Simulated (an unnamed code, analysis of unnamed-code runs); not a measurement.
# Migration in Li9S3N (Pm-3m): V_Li hop (2.7 Å), charge 0

Wanted: path and barrier of a jump of Li in Li9S3N (Pm-3m) at charge 0. The case: V_Li hop (2.7 Å), in a cell of 52 host atoms with 1 Li taken out.

Method: plane-wave PAW DFT, PBEsol; relaxation of all atoms of a defect supercell, in the unnamed code.

## (1) The starting structure

The cell holds 51 atoms: 35 Li, 12 S and 4 N. Cell: a = 9.448 Å, b = 9.448 Å, c = 9.448 Å, α = 109.5°, β = 109.5°, γ = 109.5°. It derives from Li9S3N (space group Pm-3m). Nearest the centre at fractional (0.500, 0.642, 0.500): Li4 at 1.34 Å, S45 at 2.24 Å, S43 at 2.24 Å, S39 at 2.24 Å, Li18 at 2.56 Å, Li35 at 2.56 Å, Li12 at 2.56 Å, Li34 at 3.32 Å.

Coordinates:

```xyz
51
Lattice="-5.4547 5.4547 5.4547 5.4547 -5.4547 5.4547 5.4547 5.4547 -5.4547" Properties=species:S:1:pos:R:3 pbc="T T T"
Li    4.2713    1.1835   -1.1835
Li    4.2713   -4.2713    4.2713
Li   -1.1835    1.1835    4.2713
Li    4.2713    1.1835    4.2713
Li    1.1835    1.1835    1.1835
Li    6.6382    1.1835    1.1835
Li    1.1835    6.6382    1.1835
Li    1.1835    1.1835    6.6382
Li    4.2713    4.2713   -1.1835
Li    4.2713   -1.1835    4.2713
Li   -1.1835    4.2713    4.2713
Li    4.2713    4.2713    4.2713
Li    1.1835   -1.1835    1.1835
Li    6.6382   -1.1835    1.1835
Li    1.1835    4.2713    1.1835
Li    1.1835   -1.1835    6.6382
Li   -1.1835    1.1835    1.1835
Li    4.2713    1.1835    1.1835
Li   -1.1835    6.6382    1.1835
Li   -1.1835    1.1835    6.6382
Li    4.2713    4.2713   -4.2713
Li    4.2713   -1.1835    1.1835
Li   -1.1835    4.2713    1.1835
Li    4.2713    4.2713    1.1835
Li    2.7274    2.7274   -2.7274
Li    2.7274   -2.7274    2.7274
Li   -2.7274    2.7274    2.7274
Li    1.1835    4.2713   -1.1835
Li    1.1835   -1.1835    4.2713
Li   -4.2713    4.2713    4.2713
Li    1.1835    4.2713    4.2713
Li    1.1835    1.1835   -1.1835
Li    6.6382    1.1835   -1.1835
Li    1.1835    6.6382   -1.1835
Li    1.1835    1.1835    4.2713
S     2.7274    2.7274    0.0000
S     2.7274   -2.7274    5.4547
S    -2.7274    2.7274    5.4547
S     2.7274    2.7274    5.4547
S     5.4547    2.7274   -2.7274
S     5.4547   -2.7274    2.7274
S     0.0000    2.7274    2.7274
S     5.4547    2.7274    2.7274
S     2.7274    5.4547   -2.7274
S     2.7274    0.0000    2.7274
S    -2.7274    5.4547    2.7274
S     2.7274    5.4547    2.7274
N     0.0000    0.0000    0.0000
N     5.4547    0.0000    0.0000
N     0.0000    5.4547    0.0000
N     0.0000    0.0000    5.4547
```

The cell's shortest repeat is 9.4 Å.

## (2) Relaxation of the start point, charge 0

The ends come first: from an unrelaxed start the top is counted from too high an energy, and the barrier comes out too low. Small random displacements break the symmetry of the ideal sites, so that the defect can distort if it gains by it. The cell holds an odd number of electrons, so the run is spin-polarised with the moment held at 1 μB.

The input, q0_M1.start/input.yaml:

```yaml
crystal:
  lattice:
    - [-5.45472802, 5.45472802, 5.45472802]
    - [5.45472802, -5.45472802, 5.45472802]
    - [5.45472802, 5.45472802, -5.45472802]
  atoms:
    - { symbol: Li, position: [0.0, 0.28303726, 0.5] }
    - { symbol: Li, position: [0.0, 0.78303726, 0.0] }
    - { symbol: Li, position: [0.5, 0.28303726, 0.0] }
    - { symbol: Li, position: [0.5, 0.78303726, 0.5] }
    - { symbol: Li, position: [0.21696274, 0.21696274, 0.21696274] }
    - { symbol: Li, position: [0.21696274, 0.71696274, 0.71696274] }
    - { symbol: Li, position: [0.71696274, 0.21696274, 0.71696274] }
    - { symbol: Li, position: [0.71696274, 0.71696274, 0.21696274] }
    - { symbol: Li, position: [0.28303726, 0.28303726, 0.78303726] }
    - { symbol: Li, position: [0.28303726, 0.78303726, 0.28303726] }
    - { symbol: Li, position: [0.78303726, 0.28303726, 0.28303726] }
    - { symbol: Li, position: [0.78303726, 0.78303726, 0.78303726] }
    - { symbol: Li, position: [0.0, 0.21696274, 0.0] }
    - { symbol: Li, position: [0.0, 0.71696274, 0.5] }
    - { symbol: Li, position: [0.5, 0.21696274, 0.5] }
    - { symbol: Li, position: [0.5, 0.71696274, 0.0] }
    - { symbol: Li, position: [0.21696274, 0.0, 0.0] }
    - { symbol: Li, position: [0.21696274, 0.5, 0.5] }
    - { symbol: Li, position: [0.71696274, 0.0, 0.5] }
    - { symbol: Li, position: [0.71696274, 0.5, 0.0] }
    - { symbol: Li, position: [0.0, 0.0, 0.78303726] }
    - { symbol: Li, position: [0.0, 0.5, 0.28303726] }
    - { symbol: Li, position: [0.5, 0.0, 0.28303726] }
    - { symbol: Li, position: [0.5, 0.5, 0.78303726] }
    - { symbol: Li, position: [0.0, 0.0, 0.5] }
    - { symbol: Li, position: [0.0, 0.5, 0.0] }
    - { symbol: Li, position: [0.5, 0.0, 0.0] }
    - { symbol: Li, position: [0.28303726, 0.0, 0.5] }
    - { symbol: Li, position: [0.28303726, 0.5, 0.0] }
    - { symbol: Li, position: [0.78303726, 0.0, 0.0] }
    - { symbol: Li, position: [0.78303726, 0.5, 0.5] }
    - { symbol: Li, position: [0.0, 0.0, 0.21696274] }
    - { symbol: Li, position: [0.0, 0.5, 0.71696274] }
    - { symbol: Li, position: [0.5, 0.0, 0.71696274] }
    - { symbol: Li, position: [0.5, 0.5, 0.21696274] }
    - { symbol: S, position: [0.25, 0.25, 0.5] }
    - { symbol: S, position: [0.25, 0.75, 0.0] }
    - { symbol: S, position: [0.75, 0.25, 0.0] }
    - { symbol: S, position: [0.75, 0.75, 0.5] }
    - { symbol: S, position: [0.0, 0.25, 0.75] }
    - { symbol: S, position: [0.0, 0.75, 0.25] }
    - { symbol: S, position: [0.5, 0.25, 0.25] }
    - { symbol: S, position: [0.5, 0.75, 0.75] }
    - { symbol: S, position: [0.25, 0.0, 0.75] }
    - { symbol: S, position: [0.25, 0.5, 0.25] }
    - { symbol: S, position: [0.75, 0.0, 0.25] }
    - { symbol: S, position: [0.75, 0.5, 0.75] }
    - { symbol: "N", position: [0.0, 0.0, 0.0] }
    - { symbol: "N", position: [0.0, 0.5, 0.5] }
    - { symbol: "N", position: [0.5, 0.0, 0.5] }
    - { symbol: "N", position: [0.5, 0.5, 0.0] }
basis:
  ecutwfc: 420
  xc_grid: 2
hamiltonian:
  xc: pbesol
kpoints:
  mp_grid: { grid: [1, 1, 1], shift: [0.25, 0.25, 0.25] }
magnetization:
  spin_polarized: true
  initial_magnetization: 1
  spin_locking: { lock_magnetization: hard }
scf:
  occupations: { method: fixed }
  max_iter: 80
output:
  forces: true
relax:
  f_tol: 0.015
  max_steps: 70
  random_displacement: { amplitude: 0.03, seed: 8897 }
```

Launch:

```bash
> dft run input.yaml --threads 4 --pin off --max-ram 7536MiB --backend cpu --events-out ev --progress --plain --runs-dir out
```

Numbers of over 12 decimals in the logs are rounded to 6 here.

The program printed:

```text
[... repeated set-up lines and file paths are left out, and long positions are rounded to six places ...]
The last accepted step is kept in <dir> (removed where the run ends without a failure and the disk answers)
Engine: dft, aarch64-unknown-linux-gnu
Pseudopotentials: kind: paw
Pseudopotential: Li, paw, valence charge 3, recommended cutoff 420 eV (normal), Li.paw
Pseudopotential: S, paw, valence charge 6, recommended cutoff 420 eV (normal), S.paw
Pseudopotential: N, paw, valence charge 5, recommended cutoff 420 eV (normal), N.paw
Functional definition: PBEsol
  exchange = pbesol_x
  correlation = pbesol_c
Crystal: 51 atoms, lattice volume = 649.201 Å³
Basis set: ecut = 420 eV, 12695 PW (Γ), exchange–correlation on 128×128×128 points (8 copies of the dense FFT grid, shifted against one another)
Bands: 150, of which v1, the nominal top of the filled ones, is band 99 counted from 1 (98 counted from 0)
Symmetry: 1 space group operations
k-points: 1
Non-local potential: Li, projectors of the file, l = 0: 3, l = 1: 2, l = 2: 1
Non-local potential: S, projectors of the file, l = 0: 2, l = 1: 2, l = 2: 2
Non-local potential: N, projectors of the file, l = 0: 2, l = 1: 2, l = 2: 1
PAW form: soft (Blöchl's): semilocal exchange-correlation on the pseudo side does not see the compensation charge
PAW frozen core: S, regenerated for the run's functional, and the local potential with it (the file was generated under x = pbe(κ = 0.804, μ = 0.219515), c = pbe(β = 0.066725))
PAW frozen core: N, regenerated for the run's functional, and the local potential with it (the file was generated under x = pbe(κ = 0.804, μ = 0.219515), c = pbe(β = 0.066725))
PAW one-centre angular grid: Li, 110 points (default); XC on 64 Gauss nodes
PAW one-centre angular grid: S, 110 points (default); XC on 64 Gauss nodes
PAW one-centre angular grid: N, 110 points (default); XC on 64 Gauss nodes
Initial density: superposition of atomic densities (chi_scale 0.1, normalization cell, long waves kept (reshape's long-wave potential 0.08 eV rms))
Starting moments: Σ|m| = 1 μB on 51 of 51 sites
Initial wavefunctions: pseudopotential atomic-orbital guess
Functional: x = pbesol(κ = 0.804, μ = 0.123457), c = pbesol(β = 0.046)
SCF iter   1: F=—  HF=-19297.851452 eV  |F-HF|=—  |Δ(HF+E_count)|=         —  Δρ=2.29e-2 (↑2.00e-2 ↓2.29e-2)  dr2=2.78e1  dr2_m=6.05e-2  M=1.000 μB ∫|m|=1.005 μB  β_m=0.30  ethr=3.10e-3  ⟨swp⟩=4.0  Hψ=958  notcnv=0  defer=70
preconditioner: auto → Resta (q_TF=auto, 2.237 Å⁻¹)  ε∞=3.3  [insulator: Δε(μ)=0.018 eV  Ē_g=10.889 eV  n_scr=134 (ndim 8)  ℏωp=16.4 eV  f_vac=0.000  ε∞_Penn≈3.3]
spin=Collinear: Resta preconditioning applied to the charge; magnetization (m = ρ↑ − ρ↓) channel mixes plain (no charge-response kernel on spin).
SCF iter   2: F=—  HF=-19292.329154 eV  |F-HF|=—  |Δ(HF+E_count)|=    5.52e0  Δρ=1.34e-2 (↑1.14e-2 ↓1.34e-2)  dr2=7.68e0  dr2_m=3.07e-2  M=1.000 μB ∫|m|=1.008 μB  β_m=0.42  ethr=3.10e-3  ⟨swp⟩=2.0  Hψ=464  notcnv=0  defer=82
SCF iter   3: F=—  HF=-19290.670705 eV  |F-HF|=—  |Δ(HF+E_count)|=    1.66e0  Δρ=1.04e-2 (↑6.48e-3 ↓1.04e-2)  dr2=2.02e0  dr2_m=7.83e-2  M=1.000 μB ∫|m|=1.032 μB  β_m=0.55  ethr=3.10e-3  ⟨swp⟩=2.0  Hψ=420  notcnv=0  defer=86
SCF iter   4: F=—  HF=-19290.686941 eV  |F-HF|=—  |Δ(HF+E_count)|=   1.62e-2  Δρ=1.26e-2 (↑4.55e-3 ↓1.26e-2)  dr2=2.97e0  dr2_m=1.64e-1  M=1.000 μB ∫|m|=1.077 μB  β_m=0.50  ethr=1.03e-3  ⟨swp⟩=2.0  Hψ=409  notcnv=0  defer=93
SCF iter   5: F=—  HF=-19290.518534 eV  |F-HF|=—  |Δ(HF+E_count)|=   1.68e-1  Δρ=1.12e-2 (↑2.74e-3 ↓1.12e-2)  dr2=1.90e0  dr2_m=1.59e-1  M=1.000 μB ∫|m|=1.120 μB  β_m=0.43  ethr=1.03e-3  ⟨swp⟩=2.0  Hψ=404  notcnv=0  defer=86
SCF iter   6: F=—  HF=-19290.392850 eV  |F-HF|=—  |Δ(HF+E_count)|=   1.26e-1  Δρ=6.85e-3 (↑2.06e-3 ↓6.85e-3)  dr2=8.43e-1  dr2_m=5.32e-2  M=1.000 μB ∫|m|=1.091 μB  β_m=0.35  ethr=9.63e-4  ⟨swp⟩=2.0  Hψ=290  notcnv=0  defer=83
SCF iter   7: F=—  HF=-19290.366414 eV  |F-HF|=—  |Δ(HF+E_count)|=   2.64e-2  Δρ=9.00e-3 (↑9.78e-4 ↓9.00e-3)  dr2=1.04e0  dr2_m=1.24e-1  M=1.000 μB ∫|m|=1.109 μB  β_m=0.38  ethr=4.28e-4  ⟨swp⟩=1.5  Hψ=270  notcnv=0  defer=78
SCF iter   8: F=—  HF=-19290.401224 eV  |F-HF|=—  |Δ(HF+E_count)|=   3.48e-2  Δρ=1.05e-2 (↑8.26e-4 ↓1.05e-2)  dr2=1.60e0  dr2_m=1.55e-1  M=1.000 μB ∫|m|=1.118 μB  β_m=0.27  ethr=4.28e-4  ⟨swp⟩=1.5  Hψ=223  notcnv=0  defer=78
SCF iter   9: F=—  HF=-19290.362665 eV  |F-HF|=—  |Δ(HF+E_count)|=   3.86e-2  Δρ=7.10e-3 (↑5.37e-4 ↓7.10e-3)  dr2=6.72e-1  dr2_m=7.28e-2  M=1.000 μB ∫|m|=1.106 μB  β_m=0.33  ethr=4.28e-4  ⟨swp⟩=1.0  Hψ=222  notcnv=0  defer=78
SCF iter  10: F=—  HF=-19290.373251 eV  |F-HF|=—  |Δ(HF+E_count)|=   1.06e-2  Δρ=7.89e-3 (↑4.21e-4 ↓7.89e-3)  dr2=8.81e-1  dr2_m=8.87e-2  M=1.000 μB ∫|m|=1.109 μB  β_m=0.27  ethr=3.41e-4  ⟨swp⟩=1.0  Hψ=222  notcnv=0  defer=78
SCF iter  11: F=—  HF=-19290.360824 eV  |F-HF|=—  |Δ(HF+E_count)|=   1.24e-2  Δρ=6.84e-3 (↑3.24e-4 ↓6.84e-3)  dr2=6.40e-1  dr2_m=6.77e-2  M=1.000 μB ∫|m|=1.108 μB  β_m=0.64  ethr=3.41e-4  ⟨swp⟩=1.0  Hψ=222  notcnv=0  defer=78
SCF iter  12: F=—  HF=-19290.357588 eV  |F-HF|=—  |Δ(HF+E_count)|=   3.24e-3  Δρ=7.24e-3 (↑2.04e-4 ↓7.24e-3)  dr2=6.46e-1  dr2_m=7.77e-2  M=1.000 μB ∫|m|=1.126 μB  β_m=0.57  ethr=3.25e-4  ⟨swp⟩=1.0  Hψ=222  notcnv=0  defer=78
SCF iter  13: F=—  HF=-19290.353399 eV  |F-HF|=—  |Δ(HF+E_count)|=   4.19e-3  Δρ=3.12e-3 (↑1.95e-4 ↓3.12e-3)  dr2=1.01e-1  dr2_m=1.45e-2  M=1.000 μB ∫|m|=1.103 μB  β_m=0.19  ethr=3.25e-4  ⟨swp⟩=1.0  Hψ=265  notcnv=0  defer=78
SCF iter  14: F=—  HF=-19290.355259 eV  |F-HF|=—  |Δ(HF+E_count)|=   1.86e-3  Δρ=4.16e-3 (↑1.56e-4 ↓4.16e-3)  dr2=2.45e-1  dr2_m=2.51e-2  M=1.000 μB ∫|m|=1.111 μB  β_m=0.20  ethr=5.14e-5  ⟨swp⟩=1.0  Hψ=273  notcnv=0  defer=78  recentre
SCF iter  15: F=—  HF=-19290.361783 eV  |F-HF|=—  |Δ(HF+E_count)|=   6.52e-3  Δρ=7.79e-3 (↑1.61e-4 ↓7.79e-3)  dr2=8.23e-1  dr2_m=8.87e-2  M=1.000 μB ∫|m|=1.130 μB  β_m=0.25  ethr=5.14e-5  ⟨swp⟩=1.0  Hψ=222  notcnv=0  defer=78
SCF iter  16: F=—  HF=-19290.355617 eV  |F-HF|=—  |Δ(HF+E_count)|=   6.17e-3  Δρ=6.06e-3 (↑1.16e-4 ↓6.06e-3)  dr2=4.86e-1  dr2_m=5.47e-2  M=1.000 μB ∫|m|=1.119 μB  β_m=0.07  ethr=5.14e-5  ⟨swp⟩=1.0  Hψ=222  notcnv=0  defer=78
SCF iter  17: F=—  HF=-19290.353533 eV  |F-HF|=—  |Δ(HF+E_count)|=   2.08e-3  Δρ=2.12e-3 (↑1.41e-4 ↓2.12e-3)  dr2=5.66e-2  dr2_m=6.52e-3  M=1.000 μB ∫|m|=1.103 μB  β_m=0.12  ethr=5.14e-5  ⟨swp⟩=1.0  Hψ=222  notcnv=0  defer=78
[...]
relax step   7: F+E_penalty+E_count = -19290.91815247 eV  Δ(F+E_penalty+E_count) = -1.547e-3 eV  max|allowed force component| = 9.324e-3 eV/Å  Δτ_max = 0.0092 Å  (16 SCF iters, accepted)
SCF iter   1: F=—  HF=-19290.918128 eV  |F-HF|=—  |Δ(HF+E_count)|=         —  Δρ=8.55e-5 (↑5.15e-5 ↓8.55e-5)  dr2=1.52e-4  dr2_m=5.05e-6  M=1.000 μB ∫|m|=1.126 μB  β_m=0.30  ethr=7.42e-7  ⟨swp⟩=2.0  Hψ=456  notcnv=0  defer=98
SCF iter   2: F=—  HF=-19290.918118 eV  |F-HF|=—  |Δ(HF+E_count)|=   9.84e-6  Δρ=2.04e-4 (↑3.38e-5 ↓2.04e-4)  dr2=6.31e-4  dr2_m=5.54e-5  M=1.000 μB ∫|m|=1.126 μB  β_m=0.27  ethr=7.72e-8  ⟨swp⟩=2.0  Hψ=318  notcnv=0  defer=92  recentre
SCF iter   3: F=—  HF=-19290.918134 eV  |F-HF|=—  |Δ(HF+E_count)|=   1.62e-5  Δρ=3.31e-4 (↑3.24e-5 ↓3.31e-4)  dr2=1.68e-3  dr2_m=1.52e-4  M=1.000 μB ∫|m|=1.126 μB  β_m=0.18  ethr=7.72e-8  ⟨swp⟩=2.0  Hψ=271  notcnv=0  defer=92
SCF iter   4: F=—  HF=-19290.918109 eV  |F-HF|=—  |Δ(HF+E_count)|=   2.50e-5  Δρ=1.65e-4 (↑2.11e-5 ↓1.65e-4)  dr2=4.08e-4  dr2_m=3.70e-5  M=1.000 μB ∫|m|=1.126 μB  β_m=0.13  ethr=7.72e-8  ⟨swp⟩=2.0  Hψ=268  notcnv=0  defer=92
SCF iter   5: F=—  HF=-19290.918104 eV  |F-HF|=—  |Δ(HF+E_count)|=   5.14e-6  Δρ=2.54e-5 (↑1.65e-5 ↓2.54e-5)  dr2=1.13e-5  dr2_m=4.80e-7  M=1.000 μB ∫|m|=1.126 μB  β_m=0.23  ethr=7.72e-8  ⟨swp⟩=1.0  Hψ=208  notcnv=0  defer=92
SCF iter   6: F=—  HF=-19290.918376 eV  |F-HF|=—  |Δ(HF+E_count)|=   2.73e-4  Δρ=3.42e-5 (↑7.12e-6 ↓3.42e-5)  dr2=1.55e-5  dr2_m=1.54e-6  M=1.000 μB ∫|m|=1.126 μB  β_m=0.23  ethr=5.73e-9  ⟨swp⟩=2.0  Hψ=311  notcnv=0  defer=92
SCF iter   7: F=—  HF=-19290.918376 eV  |F-HF|=—  |Δ(HF+E_count)|=   7.06e-7  Δρ=7.45e-6 (↑4.33e-6 ↓7.45e-6)  dr2=8.69e-7  dr2_m=7.62e-8  M=1.000 μB ∫|m|=1.126 μB  β_m=0.36  ethr=5.73e-9  ⟨swp⟩=1.5  Hψ=215  notcnv=0  defer=92
SCF iter   8: F=—  HF=-19290.918375 eV  |F-HF|=—  |Δ(HF+E_count)|=   1.22e-7  Δρ=6.15e-6 (↑2.24e-6 ↓6.15e-6)  dr2=3.36e-7  dr2_m=6.39e-8  M=1.000 μB ∫|m|=1.126 μB  β_m=0.50  ethr=4.41e-10  ⟨swp⟩=2.0  Hψ=296  notcnv=0  defer=92
iter 9 did not close the SCF: its close was put off for a magnetic moment that had not settled (scf_convergence_deferred on its scf_iter line)
SCF iter   9: F=-19290.918375 eV  HF=-19290.918375 eV  |F-HF|=2.41e-8  |Δ(HF+E_count)|=   3.08e-9  Δρ=3.72e-6 (↑1.06e-6 ↓3.72e-6)  dr2=7.70e-8  dr2_m=2.46e-8  M=1.000 μB ∫|m|=1.126 μB  β_m=0.75  ethr=5.08e-11  ⟨swp⟩=2.0  Hψ=668  notcnv=0
iter 10 did not close the SCF: its close was put off for a magnetic moment that had not settled (scf_convergence_deferred on its scf_iter line)
SCF iter  10: F=-19290.918375 eV  HF=-19290.918375 eV  |F-HF|=2.12e-8  |Δ(HF+E_count)|=   2.19e-8  Δρ=1.70e-6 (↑4.63e-7 ↓1.70e-6)  dr2=3.17e-8  dr2_m=3.99e-9  M=1.000 μB ∫|m|=1.126 μB  β_m=0.81  ethr=3.91e-11  ⟨swp⟩=2.0  Hψ=632  notcnv=0
iter 11 did not close the SCF: its close was put off for a magnetic moment that had not settled (scf_convergence_deferred on its scf_iter line)
SCF iter  11: F=-19290.918375 eV  HF=-19290.918375 eV  |F-HF|=6.30e-9  |Δ(HF+E_count)|=  5.09e-11  Δρ=8.88e-7 (↑2.02e-7 ↓8.88e-7)  dr2=9.00e-9  dr2_m=1.16e-9  M=1.000 μB ∫|m|=1.126 μB  β_m=0.81  ethr=1.61e-11  ⟨swp⟩=1.5  Hψ=605  notcnv=0
SCF iter  12: F=—  HF=-19290.918375 eV  |F-HF|=—  |Δ(HF+E_count)|=   4.50e-9  Δρ=4.11e-6 (↑2.42e-7 ↓4.11e-6)  dr2=2.53e-7  dr2_m=2.34e-8  M=1.000 μB ∫|m|=1.126 μB  β_m=0.46  ethr=4.57e-12  ⟨swp⟩=2.0  Hψ=311  notcnv=0  defer=92  recentre
iter 13 did not close the SCF: its close was put off for a magnetic moment that had not settled (scf_convergence_deferred on its scf_iter line)
SCF iter  13: F=-19290.918375 eV  HF=-19290.918375 eV  |F-HF|=5.06e-8  |Δ(HF+E_count)|=   2.94e-9  Δρ=2.04e-6 (↑1.82e-7 ↓2.04e-6)  dr2=6.10e-8  dr2_m=5.61e-9  M=1.000 μB ∫|m|=1.126 μB  β_m=0.31  ethr=4.57e-12  ⟨swp⟩=1.0  Hψ=619  notcnv=0
SCF iter  14: F=-19290.918375 eV  HF=-19290.918375 eV  |F-HF|=5.38e-10  |Δ(HF+E_count)|=   1.63e-9  Δρ=2.63e-7 (↑9.94e-8 ↓2.63e-7)  dr2=9.22e-10  dr2_m=9.42e-11  M=1.000 μB ∫|m|=1.126 μB  ethr=4.57e-12  ⟨swp⟩=1.0  Hψ=578  notcnv=0
SCF 8 converged in 14 iterations: F = -19290.918375 eV  dr2 = 9.22e-10
relax step   8: F+E_penalty+E_count = -19290.91837545 eV  Δ(F+E_penalty+E_count) = -2.230e-4 eV  max|allowed force component| = 2.617e-3 eV/Å  Δτ_max = 0.0020 Å  (14 SCF iters, accepted)
SCF converged after 14 iterations
Stability checked in part: among states of this total moment the steps that led to this state did not find it unstable. No probe was made; neither looks for a lower state of another moment (fixed_total_moment; see scf.lower_state_search)
Magnetization: 1.0000 μB (99.0000 up, 98.0000 down)
Absolute magnetization: 1.1253 μB (∫|ρ↑−ρ↓|, with the PAW one-centre terms)
Spin contamination: 0.0032 ħ² per cell (⟨S²⟩ above its minimum at these occupations)
Per-site moments (μB) at R_I (Å): [(-0.000507531, 0.849734), (0.00422149, 0.847426), (0.00209012, 0.848227), [... 48 left out ...]
Free energy (F): -19290.918375 eV
Harris-Foulkes:  -19290.918375 eV  (|F-HF|=5.38e-10)
Internal energy: -19290.918375 eV  (E = F + TS)
E sigma→0 (E₀):  -19290.918375 eV
Fermi energy:    3.336231 (↑ 3.253462, ↓ 3.336231) eV
--- Per-component energies (eV) ---
  E_band       = -2920.381827
  E_kinetic    = 2601.459332
  E_local      = -6325.934828  (includes V_loc(G=0)·N_el)
  E_nonlocal   = -634.213342
  E_hartree    = 1924.823472
  E_xc         = -1787.529417
  E_vxc        = -1867.183554  (∫ρ·V_xc dr)
  E_paw        = -8185.478959  (= ΣΔE_a)
  E_vpaw       = -544.157257  (= ΣTr[D̂ρ^β])
  E_aug_tail   = 0.000849  (compensation charges beyond the density's cutoff)
  E_ewald      = -6884.901269
  E_core_change = 0.855787  (= ΣΔE_core)
  E_smearing   = -0.000000  (= −TS)
  E_closure    = 0.000000  (closes the sum)
  Σ components = -19290.918375   (vs F -19290.918375, Δ=0.00e0)
--- Forces (eV/Å), atoms counted from 1 ---
  atom   1  Li    -0.00033032     0.00126386    -0.00048877
  atom   2  Li    -0.00047605     0.00083583     0.00015275
  [... 1 atom left out ...]
  atom   4  Li    -0.00032948     0.00207794     0.00112408
  [... 5 atoms left out ...]
  atom  10  Li     0.00015219    -0.00137174     0.00015710
  [... 1 atom left out ...]
  atom  12  Li    -0.00075861    -0.00034963     0.00131429
  [... 5 atoms left out ...]
  atom  18  Li    -0.00031397     0.00226009    -0.00050650
  atom  19  Li    -0.00031850     0.00088866     0.00083625
  [... 14 atoms left out ...]
  atom  34  Li    -0.00032069    -0.00013236     0.00096164
  atom  35  Li     0.00107947     0.00132066     0.00077473
  [... 3 atoms left out ...]
  atom  39  S      0.00009008    -0.00012274    -0.00080796
  [... 3 atoms left out ...]
  atom  43  S      0.00220614     0.00010312    -0.00010520
  [... 1 atom left out ...]
  atom  45  S      0.00026673    -0.00147854    -0.00010474
  [... 6 atoms left out ...]
  max |Σ_I F_I| component: 9.13e-7 eV/Å
--- Relaxed structure (8 steps of the walk, 8 accepted, 0 SCFs on fresh bases) ---
  F+E_penalty+E_count = -19290.91837545 eV   max|allowed force component| = 2.617e-3 eV/Å
  atoms:
    - { symbol: Li, position: [0.001548, 0.281831, 0.498879] }
    - { symbol: Li, position: [-0.003481, 0.780244, -0.002666] }
    [... 1 atom left out ...]
    - { symbol: Li, position: [0.500848, 0.767694, 0.499827] }
    [... 5 atoms left out ...]
    - { symbol: Li, position: [0.283073, 0.780202, 0.283795] }
    [... 1 atom left out ...]
    - { symbol: Li, position: [0.767775, 0.767785, 0.766829] }
    [... 5 atoms left out ...]
    - { symbol: Li, position: [0.232137, 0.499000, 0.499779] }
    - { symbol: Li, position: [0.717114, -0.002626, 0.498937] }
    [... 14 atoms left out ...]
    - { symbol: Li, position: [0.498049, -0.003874, 0.715464] }
    - { symbol: Li, position: [0.501004, 0.500070, 0.232291] }
    [... 3 atoms left out ...]
    - { symbol: S, position: [0.757556, 0.757077, 0.499598] }
    [... 3 atoms left out ...]
    - { symbol: S, position: [0.499994, 0.757318, 0.757271] }
    [... 1 atom left out ...]
    - { symbol: S, position: [0.242223, 0.499540, 0.241684] }
    [... 6 atoms left out ...]
```

Run time: 1.8 min. Hardware: 4 threads of Arm Neoverse V2, shared host; peak memory 1.2 GiB.

(Continued in part 2 of 2.)

[Logs are printed without paths, hosts, clocks, repeated set-up lines and the standing remarks that a program may print on its own settings, such as how far it seeks lower states.]

[Hosts, paths, dates, database ids (printed as entryN), source tags and the programs' standing remarks are cut or masked in the printed files.]
